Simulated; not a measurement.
# The substitutional impurity B_Al in Al2O3 (R-3c) at charge 0, part 2 of 2

One charge state (0) of a substitutional impurity in Al2O3 (R-3c), run in a cell of 80 host atoms with 1 Al taken out and 1 B put in.

Plane-wave PAW DFT, PBEsol; relaxation and single points of a defect supercell.

So far. Step 2 (Relaxing the atoms, PBEsol): Among the atoms that came to bonding distance: O20–B2 1.42 Å (from 1.86); O26–B2 1.42 Å (from 1.86); O49–B2 1.42 Å (from 1.86).

### 3. Single point on the relaxed structure

Level of this step: plane-wave PAW DFT, PBEsol; single point of a neutral defect supercell on the structure relaxed with PBEsol; PAW set soft_1.

Defect states can disperse in a cell of this size, so the energy is taken again at a 2×2×2 shifted mesh, on the relaxed structure. This run also reports how far each state near the gap is spread.

The sampling is now a 2×2×2 shifted mesh.

Contents of q0.point/input.yaml:

```yaml
crystal:
  checkpoint: "../q0.relax.run"
  host: checkpoint
basis:
  ecutwfc: 420
  xc_grid: 2
hamiltonian:
  xc: pbesol
  pseudopotentials: { kind: paw, paw: { folder: soft_1 }, xc_functional: pbe }
kpoints:
  mp_grid: { grid: [2, 2, 2], shift: [0.5, 0.5, 0.5] }
scf:
  occupations: { method: fermi_dirac, width: 0.01 }
  max_iter: 60
output:
  forces: true
  eigenvalues: true
  charged_corrections:
    epsilon: [3.29, 3.29, 3.26]
    static_epsilon: [9.66, 9.66, 11.75]
    defect_position: [0.426023, 0.426023, 0.426023]
  eigenstates: { localisation: true }
  populations: true
  band_densities: [{ bands: [v1, v1] }, { bands: [c1, c1] }]
  write_density: true
  write_potential: true
  volumetric_format: npy
checkpoint:
  read: "../q0.relax.run"
  write: "../q0.point.run"
  compress: false
  write_wavefunctions: false
  write_every: 100000
```

On the command line:

```
dft run input.yaml --threads 4 --pin off --max-ram 7536MiB --backend cpu --events-out ev --progress --plain --runs-dir out
```

Numbers of over 12 decimals in the logs are rounded to 6 here.

Log:

```text
[...]
crystal.checkpoint: the structure is that of <dir>, a `relax` run, at its step 9: its result, under pbesol at a charge of 0 e; 80 atoms read, 0 with a starting moment; crystal.structure_sha256 for this input is
[...]
Crystal: 80 atoms, lattice volume = 684.717 Å³
Basis set: ecut = 420 eV, 13355 PW (Γ), exchange–correlation on 144×144×144 points (8 copies of the dense FFT grid, shifted against one another)
Bands: 272, of which v1, the nominal top of the filled ones, is band 192 counted from 1 (191 counted from 0)
Symmetry: 1 space group operations
[...]
k-points: 4 of 8 (time reversal used)
[...]
SCF iter   6: F=-43455.928899 eV  HF=-43455.928899 eV  |F-HF|=6.55e-11  |Δ(HF+E_count)|=   2.08e-8  Δρ=1.22e-6  dr2=7.88e-9  ethr=2.60e-11  ⟨swp⟩=8.8  Hψ=5417  notcnv=0
SCF 1 converged in 6 iterations: F = -43455.928899 eV  dr2 = 7.88e-9
[...]
SCF converged after 6 iterations
Free energy (F): -43455.928899 eV
[...]
Internal energy: -43455.928899 eV  (E = F + TS)
E sigma→0 (E₀):  -43455.928899 eV
Fermi energy:    10.763439 eV
[...]
--- Forces (eV/Å), atoms counted from 1 ---
  atom   1  Al    -0.00020696     0.00029418     0.00840006
  atom   2  B      0.00221494     0.00101716    -0.00309217
  [... 15 atoms left out ...]
  atom  18  O     -0.00582612     0.00108190    -0.00026279
  [... 1 atom left out ...]
  atom  20  O     -0.00287637     0.01127532    -0.00609033
  [... 4 atoms left out ...]
  atom  25  O      0.00323925     0.00419564    -0.00021781
  atom  26  O      0.01213839    -0.00576725    -0.00526454
  [... 6 atoms left out ...]
  atom  33  Al     0.00097129     0.00043191     0.00418105
  [... 13 atoms left out ...]
  atom  47  O      0.00288027    -0.00591782    -0.00046319
  [... 1 atom left out ...]
  atom  49  O     -0.01029944    -0.00786023    -0.00595250
  [... 3 atoms left out ...]
  atom  53  Al     0.00024862     0.00164865     0.00518644
  [... 27 atoms left out ...]
  max |Σ_I F_I| component: 1.39e-5 eV/Å
--- Band table (eV) ---
[...]
[... further k-points left out ...]
--- Löwdin populations: 80 sites ---
  site symbol       q [e]
     0     Al      1.7554
     1      B      2.3619
  [... 15 atoms left out ...]
    17      O      6.8190
  [... 1 atom left out ...]
    19      O      6.5328
  [... 4 atoms left out ...]
    24      O      6.8190
    25      O      6.5328
  [... 6 atoms left out ...]
    32     Al      1.7326
  [... 13 atoms left out ...]
    46      O      6.8190
  [... 1 atom left out ...]
    48      O      6.5328
  [... 3 atoms left out ...]
    52     Al      1.7326
  [... 27 atoms left out ...]
  spilling = 0.007858 (of n_electrons = 384.000000)
--- Band densities, each state counted as filled ---
  window                                       electrons  max residual (eV)  cut levels
  bands: [v1, v1]                               2.000000             1.2e-9           0
  bands: [c1, c1]                               2.000000             2.3e-4           0
```

Elapsed: 68 s, on 4 threads of Arm Neoverse V1, shared host; peak memory 3.5 GiB; 4.3 min of CPU time.

Reading the cycles: dr2 is the Hartree energy of the density residual (eV), the measure of convergence; HF is the Harris–Foulkes estimate of the energy, which meets the free energy F at convergence.

Under PBEsol at a 2×2×2 shifted mesh the largest force component on this structure is 0.01 eV/Å.

States next to the filling edge at the first k-point, on the run's own zero (eigenstates.tsv). The participation number counts the atoms that a state is spread over, of 80; bands count from 0.

| spin | band | energy (eV) | occupation | participation | largest share on | share |
| --- | --- | --- | --- | --- | --- | --- |
| both | 186 | 7.206 | 2.00 | 26.9 | O6 | 0.09 |
| both | 187 | 7.338 | 2.00 | 30.7 | O6 | 0.07 |
| both | 188 | 7.367 | 2.00 | 23.2 | O6 | 0.10 |
| both | 189 | 7.757 | 2.00 | 8.3 | O18 | 0.20 |
| both | 190 | 7.882 | 2.00 | 7.0 | O18 | 0.21 |
| both | 191 | 7.911 | 2.00 | 7.2 | O47 | 0.21 |
| both | 192 | 13.612 | 0.00 | 50.2 | B2 | 0.09 |
| both | 193 | 13.701 | 0.00 | 4.7 | B2 | 0.44 |
| both | 194 | 15.119 | 0.00 | 75.6 | Al71 | 0.03 |
| both | 195 | 16.072 | 0.00 | 51.6 | Al71 | 0.07 |
| both | 196 | 16.203 | 0.00 | 45.8 | O49 | 0.04 |

Under PBEsol at the first k-point of a 2×2×2 shifted mesh, the highest filled state is spread over 7 of 80 atoms, and the lowest empty one, 5.70 eV above it, is spread over 50 of 80 atoms.

Valence electrons by atom (Löwdin), nearest atoms first, with the excess over far atoms of the same element, which can also hold differences between inequivalent host sites (the log counts sites from 0):

| atom | distance from the centre (Å) | electrons | excess |
| --- | --- | --- | --- |
| B2 | 0.80 | 2.362 | - |
| O49 | 1.66 | 6.533 | -0.241 |
| O20 | 1.67 | 6.533 | -0.241 |
| O26 | 1.67 | 6.533 | -0.241 |
| O18 | 2.11 | 6.819 | 0.045 |
| O47 | 2.12 | 6.819 | 0.045 |
| O25 | 2.12 | 6.819 | 0.045 |
| Al1 | 2.50 | 1.755 | 0.009 |

Smooth density of the highest filled band in the ac plane at fractional y = 0.426, through the centre, with atoms of B and O and Al within 0.45 Å of it.

Ten steps, logarithmic in the rise over the least value, from '0' (0.00 Å⁻³) to '9' (0.16 Å⁻³), each cell a mean:
```
00000000000000000000000000000
00000000000000000000111000000
00000000000000000000000000000
00000000000000000000000000000
00000000000000000000000000111
20000000000001110000000000133
31000000000012211000000000024
23210001221001330000000000001
12210002453100121000000000000
00000001354200000000000000000
00000000022100000000000000000
00122100000000000000000000000
00023322210000000000000000000
00013433442000000000110000000
00002443553100000000000000000
00000232343223210000000000000
00000011122246642000000000000
00000000000047875300000000000
00000000100136897420000000000
11000011331147985420022000000
00000012243136898510013200000
00000001123103577631001100000
00000000001100245531000000000
00000000000000001110000000000
```
Columns run along a (10.3 Å), rows up along c (10.3 Å). Atoms in or near the plane, at fractional coordinates: B at (0.46, 0.46), O at (0.03, 0.22), O at (0.28, 0.12), Al at (0.43, 0.93), O at (0.03, 0.72), O at (0.31, 0.60), Al at (0.93, 0.42), O at (0.53, 0.21), O at (0.78, 0.12), Al at (0.93, 0.92), O at (0.53, 0.72), O at (0.78, 0.62).

Smooth density of the lowest empty band in the ac plane at fractional y = 0.426, through the centre, with atoms of B and O and Al within 0.45 Å of it.

Ten steps, logarithmic in the rise over the least value, from '0' (0.00 Å⁻³) to '9' (0.68 Å⁻³), each cell a mean:
```
00000000000000000000000000000
00000000000000000000000000000
00000000000000000000000000000
00000000000000000000000000000
00000011100000000000000000000
00000001221000000000000000000
11001100222100110000000000000
01001222122000111000000000000
00001234541001100000000000000
00000123452023321000000000000
00000000012135643100000000000
00000000035666764200000000000
00000000136898775310000000000
00000000024799844310000000000
00000000002568852100000000000
00000000000245553000000000000
00000000000012222000000000000
00000000000000000000000000000
00000000000000110000000000000
00000000000000000000000000000
00000000000000000000000000000
00000000000000000000000000000
00000000000000000000000000000
00000000000000000000000000000
```
Columns run along a (10.3 Å), rows up along c (10.3 Å). Atoms in or near the plane, at fractional coordinates: B at (0.46, 0.46), O at (0.03, 0.22), O at (0.28, 0.12), Al at (0.43, 0.93), O at (0.03, 0.72), O at (0.31, 0.60), Al at (0.93, 0.42), O at (0.53, 0.21), O at (0.78, 0.12), Al at (0.93, 0.92), O at (0.53, 0.72), O at (0.78, 0.62).

Electrostatic potential energy in the ac plane at fractional y = 0.426, through the centre, with atoms of B and O and Al within 0.45 Å of it. With pseudopotentials it is smooth inside the atoms' cores, unlike the true potential.

Ten even steps from '0' (-24 eV) to '9' (14 eV), each cell a mean:
```
89999999865785689999998746865
58999988875799579999988866996
47999887787578558999887875687
46899876678755458999866788655
78899875557887778999865568877
58999986556885478999975557874
02799998767884005899976667871
10489996347898302789951268996
75688996102799966788971017999
99988899500489999888997326999
99999899963456899999999867899
99999999998510379999998754568
89999999999610037999999746865
58999989999862026899988865997
47999987899997557899877885687
46899875578999988998766688655
78899975457999999999864568877
58999987556898799999875457874
03899987777884137999976667871
00589972158997103789940168995
75688983006999844788971018999
99988898414899999888886327999
99999899876789999998898867899
99999999864557999999998754568
```
Columns run along a (10.3 Å; values clipped at the 3rd and 97th percentile), rows up along c (10.3 Å). Atoms in or near the plane, at fractional coordinates: B at (0.46, 0.46), O at (0.03, 0.22), O at (0.28, 0.12), Al at (0.43, 0.93), O at (0.03, 0.72), O at (0.31, 0.60), Al at (0.93, 0.42), O at (0.53, 0.21), O at (0.78, 0.12), Al at (0.93, 0.92), O at (0.53, 0.72), O at (0.78, 0.62).

From the caveats of place-levels on the PBEsol run of this state at a 2×2×2 shifted mesh, each cut to its opening words:

- charge 0: the far atoms show a dipole or second moment of the defect's charge, for which the correction takes or leaves out 0.224 eV: further moments aren't read, and [...]
- charge 0: its displacements don't fall off away from the defect: farther atoms stand 0.019 Å off the host's places

### 4. Outcome

| Property | Result |
| --- | --- |
| charge | 0 |
| total moment | none, the run has no spin polarisation |
| energy gained in the first finished relaxation of this state as set up | 4.34 eV, from the randomly displaced start |
| largest displacement from the ideal sites | 0.80 Å |
| neighbours of B2 | O 1.42, O 1.42, O 1.42, O 2.73, O 2.73, O 2.73, O 2.78, O 2.78, O 2.78 Å |
| move of B2 off its site | 0.80 Å |
| highest filled state at the first k-point | spread over 7 of 80 atoms |
| lowest empty state at the first k-point | 5.70 eV above it, spread over 50 of 80 atoms |

What this shows: At charge 0 the cell relaxes by 4.34 eV from its start (a figure that depends in part on that start) in its first finished relaxation; after the last one (PBEsol) atoms stand up to 0.80 Å from the ideal sites; at the first k-point the highest filled state is spread over 7 of 80 atoms and the lowest empty one lies 5.70 eV above it. place-levels (PBEsol) holds charge 0 at 0 μB, and puts (+1/0) at 0.25 eV and (0/−1) at 6.21 eV (with band filling) above the valence top, with a gap of 6.04 eV. The energy fell by 4.341 eV from the randomly displaced start; against the sites as typed, B2 ends farthest off, by 0.80 Å, once the mean shift is taken out. B2 ends 0.80 Å from where it was put, so the defect's name tells the start alone. Keep in mind: PBEsol makes the gap too small and tends to spread out bound carriers.

[Logs are printed without paths, hosts, clocks, repeated set-up lines and the standing remarks that a program may print on its own settings, such as how far it seeks lower states.]

[Hosts, paths, dates, database ids (printed as entryN), source tags and the programs' standing remarks are cut or masked in the printed files.]

[A defect's name tells the site on which it was built; relaxed atoms can leave that site.]

[For some hosts the program warned that the k-mesh of the response run may be too coarse for force constants and the static dielectric constant; such warnings are not shown here.]
